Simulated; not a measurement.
## V_P (site 1) (+2) in a 72-atom cell of CdP2 (Pna2_1)

How does the lattice of CdP2 (Pna2_1) respond to V_P (site 1) at charge +2, and which states lie at the filling edge? The model is a cell of 72 host atoms with 1 P taken out.

Calculated with an electronic-structure code; plane-wave PAW DFT, PBEsol, HSE06 and PBE0 form with 0.099 exact exchange; relaxation and single points of a defect supercell at fixed charge in a uniform background.

Report form: the programs' logs are mostly left out.

In doubt: the hybrid run may have settled on a false gap or state (steps 4, 5), so the values of those runs are not to be relied on; a hybrid run on one k-point (steps 4, 5), which bears on gaps, levels and energies.

## (1) The starting structure

The cell holds 71 atoms: 24 Cd and 47 P. Cell: a = 11.331 Å, b = 11.331 Å, c = 15.621 Å, α = 90.0°, β = 90.0°, γ = 122.6°. It derives from CdP2 (space group Pna2_1). Nearest the centre at fractional (0.641, 0.635, 0.533): P41 at 2.17 Å, P43 at 2.21 Å, Cd29 at 2.59 Å, Cd32 at 2.62 Å, P39 at 3.57 Å, P63 at 3.57 Å, Cd31 at 3.78 Å, Cd52 at 3.85 Å. The cell carries charge +2.

As a file:

```xyz
71
Lattice="9.9400 5.4399 0.0000 -9.9400 5.4399 0.0000 0.0000 0.0000 15.6209" Properties=species:S:1:pos:R:3 pbc="T T T"
Cd    3.4602    2.1796    1.2883
Cd    3.4602    7.6195    1.2883
Cd   -3.4602    3.2603    3.8918
Cd   -3.4602    8.7002    3.8918
Cd   -1.5098    5.9803    1.2883
Cd    8.4302    5.9803    1.2883
Cd   -8.4302    4.8996    3.8918
Cd    1.5098    4.8996    3.8918
P    -4.9099    6.6624    3.1137
P     5.0301    6.6624    3.1137
P    -5.0301    4.2174    0.5102
P     4.9099    4.2174    0.5102
P     0.0601    1.4974    3.1137
P     0.0601    6.9374    3.1137
P    -0.0601    3.9425    0.5102
P    -0.0601    9.3824    0.5102
P     1.1877    3.0451    2.0926
P     1.1877    8.4850    2.0926
P    -1.1877    2.3948    4.6961
P    -1.1877    7.8347    4.6961
P    -3.7823    5.1148    2.0926
P     6.1577    5.1148    2.0926
P    -6.1577    5.7651    4.6961
P     3.7823    5.7651    4.6961
Cd    3.4602    2.1796    6.4953
Cd    3.4602    7.6195    6.4953
Cd   -3.4602    3.2603    9.0987
Cd   -3.4602    8.7002    9.0987
Cd   -1.5098    5.9803    6.4953
Cd    8.4302    5.9803    6.4953
Cd   -8.4302    4.8996    9.0987
Cd    1.5098    4.8996    9.0987
P    -4.9099    6.6624    8.3206
P     5.0301    6.6624    8.3206
P    -5.0301    4.2174    5.7172
P     4.9099    4.2174    5.7172
P     0.0601    1.4974    8.3206
P    -0.0601    3.9425    5.7172
P    -0.0601    9.3824    5.7172
P     1.1877    3.0451    7.2996
P     1.1877    8.4850    7.2996
P    -1.1877    2.3948    9.9030
P    -1.1877    7.8347    9.9030
P    -3.7823    5.1148    7.2996
P     6.1577    5.1148    7.2996
P    -6.1577    5.7651    9.9030
P     3.7823    5.7651    9.9030
Cd    3.4602    2.1796   11.7022
Cd    3.4602    7.6195   11.7022
Cd   -3.4602    3.2603   14.3058
Cd   -3.4602    8.7002   14.3058
Cd   -1.5098    5.9803   11.7022
Cd    8.4302    5.9803   11.7022
Cd   -8.4302    4.8996   14.3058
Cd    1.5098    4.8996   14.3058
P    -4.9099    6.6624   13.5277
P     5.0301    6.6624   13.5277
P    -5.0301    4.2174   10.9241
P     4.9099    4.2174   10.9241
P     0.0601    1.4974   13.5277
P     0.0601    6.9374   13.5277
P    -0.0601    3.9425   10.9241
P    -0.0601    9.3824   10.9241
P     1.1877    3.0451   12.5065
P     1.1877    8.4850   12.5065
P    -1.1877    2.3948   15.1101
P    -1.1877    7.8347   15.1101
P    -3.7823    5.1148   12.5065
P     6.1577    5.1148   12.5065
P    -6.1577    5.7651   15.1101
P     3.7823    5.7651   15.1101
```

Known beforehand: the electronic dielectric constant, (9.63, 10.09, 10.46), and the static one, (11.73, 12.50, 11.74), computed on the host (DFPT, PBEsol).

The cell's shortest repeat is 10.9 Å.

The total moment is held at 1 μB.

## (2) Relaxation, PBEsol

Each atom starts 0.08 Å or so off its site in a random direction. Forces are taken at the zone centre alone. The cell holds 2 electrons fewer than the neutral one, with a uniform background that keeps it neutral on the whole. The electron count is odd, so at least one spin is unpaired; this run locks the moment at 1 μB.

qp2_M1.relax/input.yaml reads:

```yaml
crystal:
  lattice:
    - [9.94001321, 5.43991684, 0.0]
    - [-9.94001321, 5.43991684, 0.0]
    - [0.0, 0.0, 5.20695796]
  atoms:
    - { symbol: Cd, position: [0.374388, 0.026283, 0.247422] }
    - { symbol: Cd, position: [0.874388, 0.526283, 0.247422] }
    - { symbol: Cd, position: [0.125612, 0.473717, 0.747422] }
    - { symbol: Cd, position: [0.625612, 0.973717, 0.747422] }
    - { symbol: Cd, position: [0.473717, 0.625612, 0.247422] }
    - { symbol: Cd, position: [0.973717, 0.125612, 0.247422] }
    - { symbol: Cd, position: [0.026283, 0.874388, 0.747422] }
    - { symbol: Cd, position: [0.526283, 0.374388, 0.747422] }
    - { symbol: P, position: [0.365394, 0.859339, 0.597986] }
    - { symbol: P, position: [0.865394, 0.359339, 0.597986] }
    - { symbol: P, position: [0.134606, 0.640661, 0.097986] }
    - { symbol: P, position: [0.634606, 0.140661, 0.097986] }
    - { symbol: P, position: [0.140661, 0.134606, 0.597986] }
    - { symbol: P, position: [0.640661, 0.634606, 0.597986] }
    - { symbol: P, position: [0.359339, 0.365394, 0.097986] }
    - { symbol: P, position: [0.859339, 0.865394, 0.097986] }
    - { symbol: P, position: [0.339632, 0.220135, 0.401893] }
    - { symbol: P, position: [0.839632, 0.720135, 0.401893] }
    - { symbol: P, position: [0.160368, 0.279865, 0.901893] }
    - { symbol: P, position: [0.660368, 0.779865, 0.901893] }
    - { symbol: P, position: [0.279865, 0.660368, 0.401893] }
    - { symbol: P, position: [0.779865, 0.160368, 0.401893] }
    - { symbol: P, position: [0.220135, 0.839632, 0.901893] }
    - { symbol: P, position: [0.720135, 0.339632, 0.901893] }
  supercell: [1, 1, 3]
  defects: [{ vacancy: 37 }]
total_charge: 2
basis:
  ecutwfc: 420
  xc_grid: 2
hamiltonian:
  xc: pbesol
kpoints:
  mp_grid: { grid: [1, 1, 1] }
magnetization:
  spin_polarized: true
  initial_magnetization: 1
  spin_locking: { lock_magnetization: hard }
scf:
  occupations: { method: fixed }
  max_iter: 100
output:
  forces: true
  charged_corrections:
    epsilon: [9.63, 10.09, 10.46]
    static_epsilon: [11.73, 12.5, 11.74]
    defect_position: [0.640488, 0.634018, 0.532707]
relax:
  f_tol: 0.02
  max_steps: 60
  random_displacement: { amplitude: 0.08, seed: 7463 }
checkpoint:
  write: "../qp2_M1.relax.run"
  compress: false
  write_wavefunctions: true
  write_every: 100000
```

Command:

```sh
$ dft run input.yaml --threads 32 --pin off --max-ram 131891MiB --backend cuda --events-out ev --progress --plain --runs-dir out
```

It took 9.2 s on 1 × NVIDIA GB200 with 32 threads of Arm Neoverse V2, shared host; peak memory 2.1 GiB.

Step by step:

```csv
step,energy less that of the first step (eV),largest force component (eV/Å)
1,0.0000,1.6486
2,-2.0324,0.6521
3,-2.4440,0.2487
4,-2.5471,0.2451
5,-2.5599,0.4450
6,-2.5898,0.2444
7,-2.5591,0.2036
8,-2.6106,0.0587
9,-2.6111,0.0526
10,-2.6119,0.0249
11,-2.6128,0.0043
```

Relaxation step 7 was tried and not accepted.

The atoms that moved most (Å, from the sites as typed, ahead of the random displacement, the mean shift of all atoms taken out):

```csv
atom,dx,dy,dz,length
P41,-0.408,-0.168,0.394,0.592
P43,0.387,0.041,-0.394,0.554
Cd29,-0.259,-0.150,-0.360,0.468
Cd32,0.236,-0.344,0.099,0.429
P39,-0.036,-0.114,0.198,0.232
Cd28,0.208,0.045,-0.046,0.218
Cd52,0.087,0.045,-0.119,0.154
Cd26,-0.113,-0.031,0.098,0.153
```

The largest force component ends at 0.0043 eV/Å, within the tolerance of 0.02 eV/Å. The energy fell by 2.61 eV, counted from the randomly displaced start.

The atoms nearest to the centre after the run:

```csv
atom,distance (Å)
P41,1.674
P43,1.741
Cd29,3.049
Cd32,3.057
P39,3.343
P63,3.532
Cd52,3.704
Cd26,3.771
```

Among the atoms that came to bonding distance: P43–P41 2.45 Å (from 3.58).

## (3) Levels and charges at this geometry

The energy is taken again at one point at (¼, ¼, ¼), on the same structure. This run also reports how far each state near the gap is spread, and the spin density at the nuclei.

The sampling is now one point at (¼, ¼, ¼).

qp2_M1.semi/input.yaml reads:

```yaml
crystal:
  checkpoint: "../qp2_M1.relax.run"
  host: checkpoint
total_charge: 2
basis:
  ecutwfc: 420
  xc_grid: 2
hamiltonian:
  xc: pbesol
kpoints:
  mp_grid: { grid: [1, 1, 1], shift: [0.25, 0.25, 0.25] }
magnetization:
  spin_polarized: true
  initial_magnetization: 1
  spin_locking: { lock_magnetization: hard }
scf:
  occupations: { method: fixed }
  max_iter: 100
output:
  forces: true
  charged_corrections:
    epsilon: [9.63, 10.09, 10.46]
    static_epsilon: [11.73, 12.5, 11.74]
    defect_position: [0.640488, 0.634018, 0.532707]
  eigenvalues: true
  eigenstates: { localisation: true }
  efg: {}
checkpoint:
  read: "../qp2_M1.relax.run"
  write: "../qp2_M1.semi.run"
  compress: false
  write_wavefunctions: false
  write_every: 100000
```

Run time: 5.5 s. Hardware: 1 × NVIDIA GB200 with 32 threads; peak memory 2.1 GiB.

Under PBEsol at one point at (¼, ¼, ¼) the largest force component on this structure is 0.19 eV/Å, so it isn't at rest in these settings.

From eigenstates.tsv, first k-point; energies on the run's zero. The participation number counts the atoms that a state is spread over, of 71; bands count from 0.

```csv
spin,band,energy (eV),occupation,participation,largest share on,share
down,350,6.554,1.00,53.8,P13,0.04
down,351,6.587,1.00,45.6,P10,0.07
down,352,6.610,1.00,42.6,P33,0.06
down,353,6.679,1.00,50.2,P12,0.04
down,354,6.698,1.00,49.3,P15,0.05
down,355,6.713,1.00,48.8,P57,0.05
down,356,6.816,0.00,22.3,P63,0.13
down,357,7.927,0.00,15.3,P43,0.15
down,358,8.410,0.00,54.0,Cd29,0.05
down,359,8.452,0.00,46.2,Cd32,0.06
down,360,8.580,0.00,57.6,Cd29,0.05
up,351,6.566,1.00,45.2,P10,0.06
up,352,6.594,1.00,40.8,P33,0.07
up,353,6.665,1.00,50.4,P12,0.04
up,354,6.681,1.00,48.9,P15,0.05
up,355,6.702,1.00,46.5,P56,0.05
up,356,6.727,1.00,38.8,P41,0.08
up,357,7.892,0.00,14.9,P43,0.16
up,358,8.396,0.00,51.7,Cd29,0.06
up,359,8.439,0.00,46.3,Cd32,0.07
up,360,8.567,0.00,58.0,Cd29,0.04
up,361,8.687,0.00,60.0,Cd32,0.04
```

Under PBEsol at one point at (¼, ¼, ¼), the highest filled state is spin up, spread over 39 of 71 atoms, and the lowest empty one, 0.09 eV above it, is spin down, spread over 22 of 71 atoms.

The largest moments in the atoms' spheres: P63 0.07, P41 0.06, P39 0.02, P65 0.01, P67 0.01, P61 0.01 μB.

Contact couplings A = (2/3) μ0 ge μB gN μN ρs / (2S h), for each element's most abundant magnetic isotope:

```csv
atom,isotope,distance from the centre (Å),contact spin density (e/Å³),A (MHz)
Cd26,111Cd,3.77,0.465,-65.6
Cd31,111Cd,3.89,-0.316,44.6
P61,31P,5.17,0.161,43.3
Cd49,111Cd,4.89,0.232,-32.8
P24,31P,5.25,0.114,30.6
P63,31P,3.53,0.101,27.1
P20,31P,3.96,0.0958,25.7
P69,31P,6.72,0.0873,23.4
Cd8,111Cd,5.12,0.164,-23.1
P34,31P,4.97,0.0774,20.8
```

## (4) Single point, HSE06

Exact exchange opens the gap and lessens the self-interaction that spreads bound carriers; this run is a single point, since a relaxation would cost many times more. This run also reports how far each state near the gap is spread, and the spin density at the nuclei.

The sampling is now the zone centre alone.

qp2_M1.hyb/input.yaml, as its differences from qp2_M1.semi/input.yaml of step 3:

```diff
@@ -8,5 +8,5 @@
 hamiltonian:
-  xc: pbesol
+  xc: hse06
 kpoints:
-  mp_grid: { grid: [1, 1, 1], shift: [0.25, 0.25, 0.25] }
+  mp_grid: { grid: [1, 1, 1] }
 magnetization:
@@ -29,3 +29,3 @@
   read: "../qp2_M1.relax.run"
-  write: "../qp2_M1.semi.run"
+  write: "../qp2_M1.hyb.run"
   compress: false
```

Wall time 23 s (1 × NVIDIA GB200 with 32 threads); peak memory 3.3 GiB.

Under HSE06 at the zone centre alone the largest force component on this structure is 0.40 eV/Å, so it isn't at rest in these settings.

Under HSE06 at the zone centre alone, the highest filled state is spin up, spread over 49 of 71 atoms, and the lowest empty one, 0.48 eV above it, is spin down, spread over 13 of 71 atoms.

The largest moments in the atoms' spheres: P63 0.13, P41 0.08, P39 0.03, P65 0.02, P43 0.02, P57 0.02 μB.

Contact couplings A = (2/3) μ0 ge μB gN μN ρs / (2S h), for each element's most abundant magnetic isotope:

```csv
atom,isotope,distance from the centre (Å),contact spin density (e/Å³),A (MHz)
Cd31,111Cd,3.89,-0.924,130.4
Cd3,111Cd,6.76,0.324,-45.7
P63,31P,3.53,0.166,44.5
P69,31P,6.72,0.163,43.7
P41,31P,1.67,-0.141,-37.7
```

## (5) Single point, PBE0 form with 0.099 exact exchange

Exact exchange opens the gap and lessens the self-interaction that spreads bound carriers; this run is a single point, since a relaxation would cost many times more.

qp2_M1.hyb2/input.yaml, as its differences from qp2_M1.hyb/input.yaml of step 4:

```diff
@@ -8,3 +8,3 @@
 hamiltonian:
-  xc: hse06
+  xc: { preset: pbe0, exx: 0.099 }
 kpoints:
@@ -25,7 +25,5 @@
   eigenvalues: true
-  eigenstates: { localisation: true }
-  efg: {}
 checkpoint:
   read: "../qp2_M1.relax.run"
-  write: "../qp2_M1.hyb.run"
+  write: "../qp2_M1.hyb2.run"
   compress: false
```

Run time: 14 s. Hardware: 1 × NVIDIA GB200 with 32 threads; peak memory 2.7 GiB; 39 s of CPU time.

Under PBE0 form with 0.099 exact exchange at the zone centre alone the largest force component on this structure is 0.21 eV/Å, so it isn't at rest in these settings. Filled and empty levels lie 0.50 eV apart, against 0.12 eV under PBEsol at the same k-points.

The largest moments in the atoms' spheres: P63 0.11, P41 0.07, P39 0.03, P65 0.02, P43 0.02, P57 0.02 μB.

## (6) Outcome

```yaml
charge: +2
total_moment: 1.00 μB, locked in the input
energy_gained_in_the_first_finished_relaxation_of_this_state_as_set_up: 2.61 eV, from the randomly displaced start
largest_displacement_from_the_ideal_sites_pbesol: 0.59 Å
atoms_nearest_to_the_centre_pbesol: P 1.67, P 1.74, Cd 3.05, Cd 3.06, P 3.34, P 3.53 Å
highest_filled_state_at_the_first_k_point_pbesol_one_point_at: spin up, spread over 39 of 71 atoms
lowest_empty_state_at_the_first_k_point_pbesol_one_point_at: 0.09 eV above it, spin down, spread over 22 of 71 atoms
largest_moment_in_an_atom_s_sphere_pbesol_one_point_at: 0.07 μB on P63, 3.5 Å from the centre
highest_filled_state_at_the_first_k_point_hse06_zone_centre_alone: spin up, spread over 49 of 71 atoms
lowest_empty_state_at_the_first_k_point_hse06_zone_centre_alone: 0.48 eV above it, spin down, spread over 13 of 71 atoms
largest_moment_in_an_atom_s_sphere_hse06_zone_centre_alone: 0.13 μB on P63, 3.5 Å from the centre
largest_moment_in_an_atom_s_sphere_pbe0_form_with_0p099_exact_exchange_zone_centre_alone: 0.11 μB on P63, 3.5 Å from the centre
```

**Reading.** At charge +2 the cell relaxes by 2.61 eV from its start (a figure that depends in part on that start) in its first finished relaxation; after the last one (PBEsol) atoms stand up to 0.59 Å from the ideal sites; at the first k-point (PBEsol, one point at (¼, ¼, ¼)) the highest filled state is spread over 39 of 71 atoms and the lowest empty one lies 0.09 eV above it. The energy fell by 2.613 eV from the randomly displaced start; against the sites as typed, P41 ends farthest off, by 0.59 Å, once the mean shift is taken out. Under PBEsol at one point at (¼, ¼, ¼) the largest force component on this structure is 0.19 eV/Å, so it isn't at rest in these settings. Under PBEsol at one point at (¼, ¼, ¼), the place-levels run that reads this state adds a band-filling term of -0.38 eV, which it does where it finds carriers beyond a band edge of the host. Under PBEsol the spin or a carrier reads as spread out; as far as it is, those hyperfine couplings shrink as the cell grows and aren't those of a centre alone. Under HSE06 at the zone centre alone the largest force component on this structure is 0.40 eV/Å, so it isn't at rest in these settings. Limits (PBEsol results): one k-point off the zone centre stands for the whole zone; PBEsol makes the gap too small and tends to spread out bound carriers; spin–orbit coupling, which can matter with heavy atoms, is left out; force components of up to 0.19 eV/Å remain in a run at the final settings.

[Logs are printed without paths, hosts, clocks, repeated set-up lines and the standing remarks that a program may print on its own settings, such as how far it seeks lower states.]

[Hosts, paths, dates, database ids (printed as entryN), source tags and the programs' standing remarks are cut or masked in the printed files.]

[A defect's name tells the site on which it was built; relaxed atoms can leave that site.]

[For some hosts the program warned that the k-mesh of the response run may be too coarse for force constants and the static dielectric constant; such warnings are not shown here.]
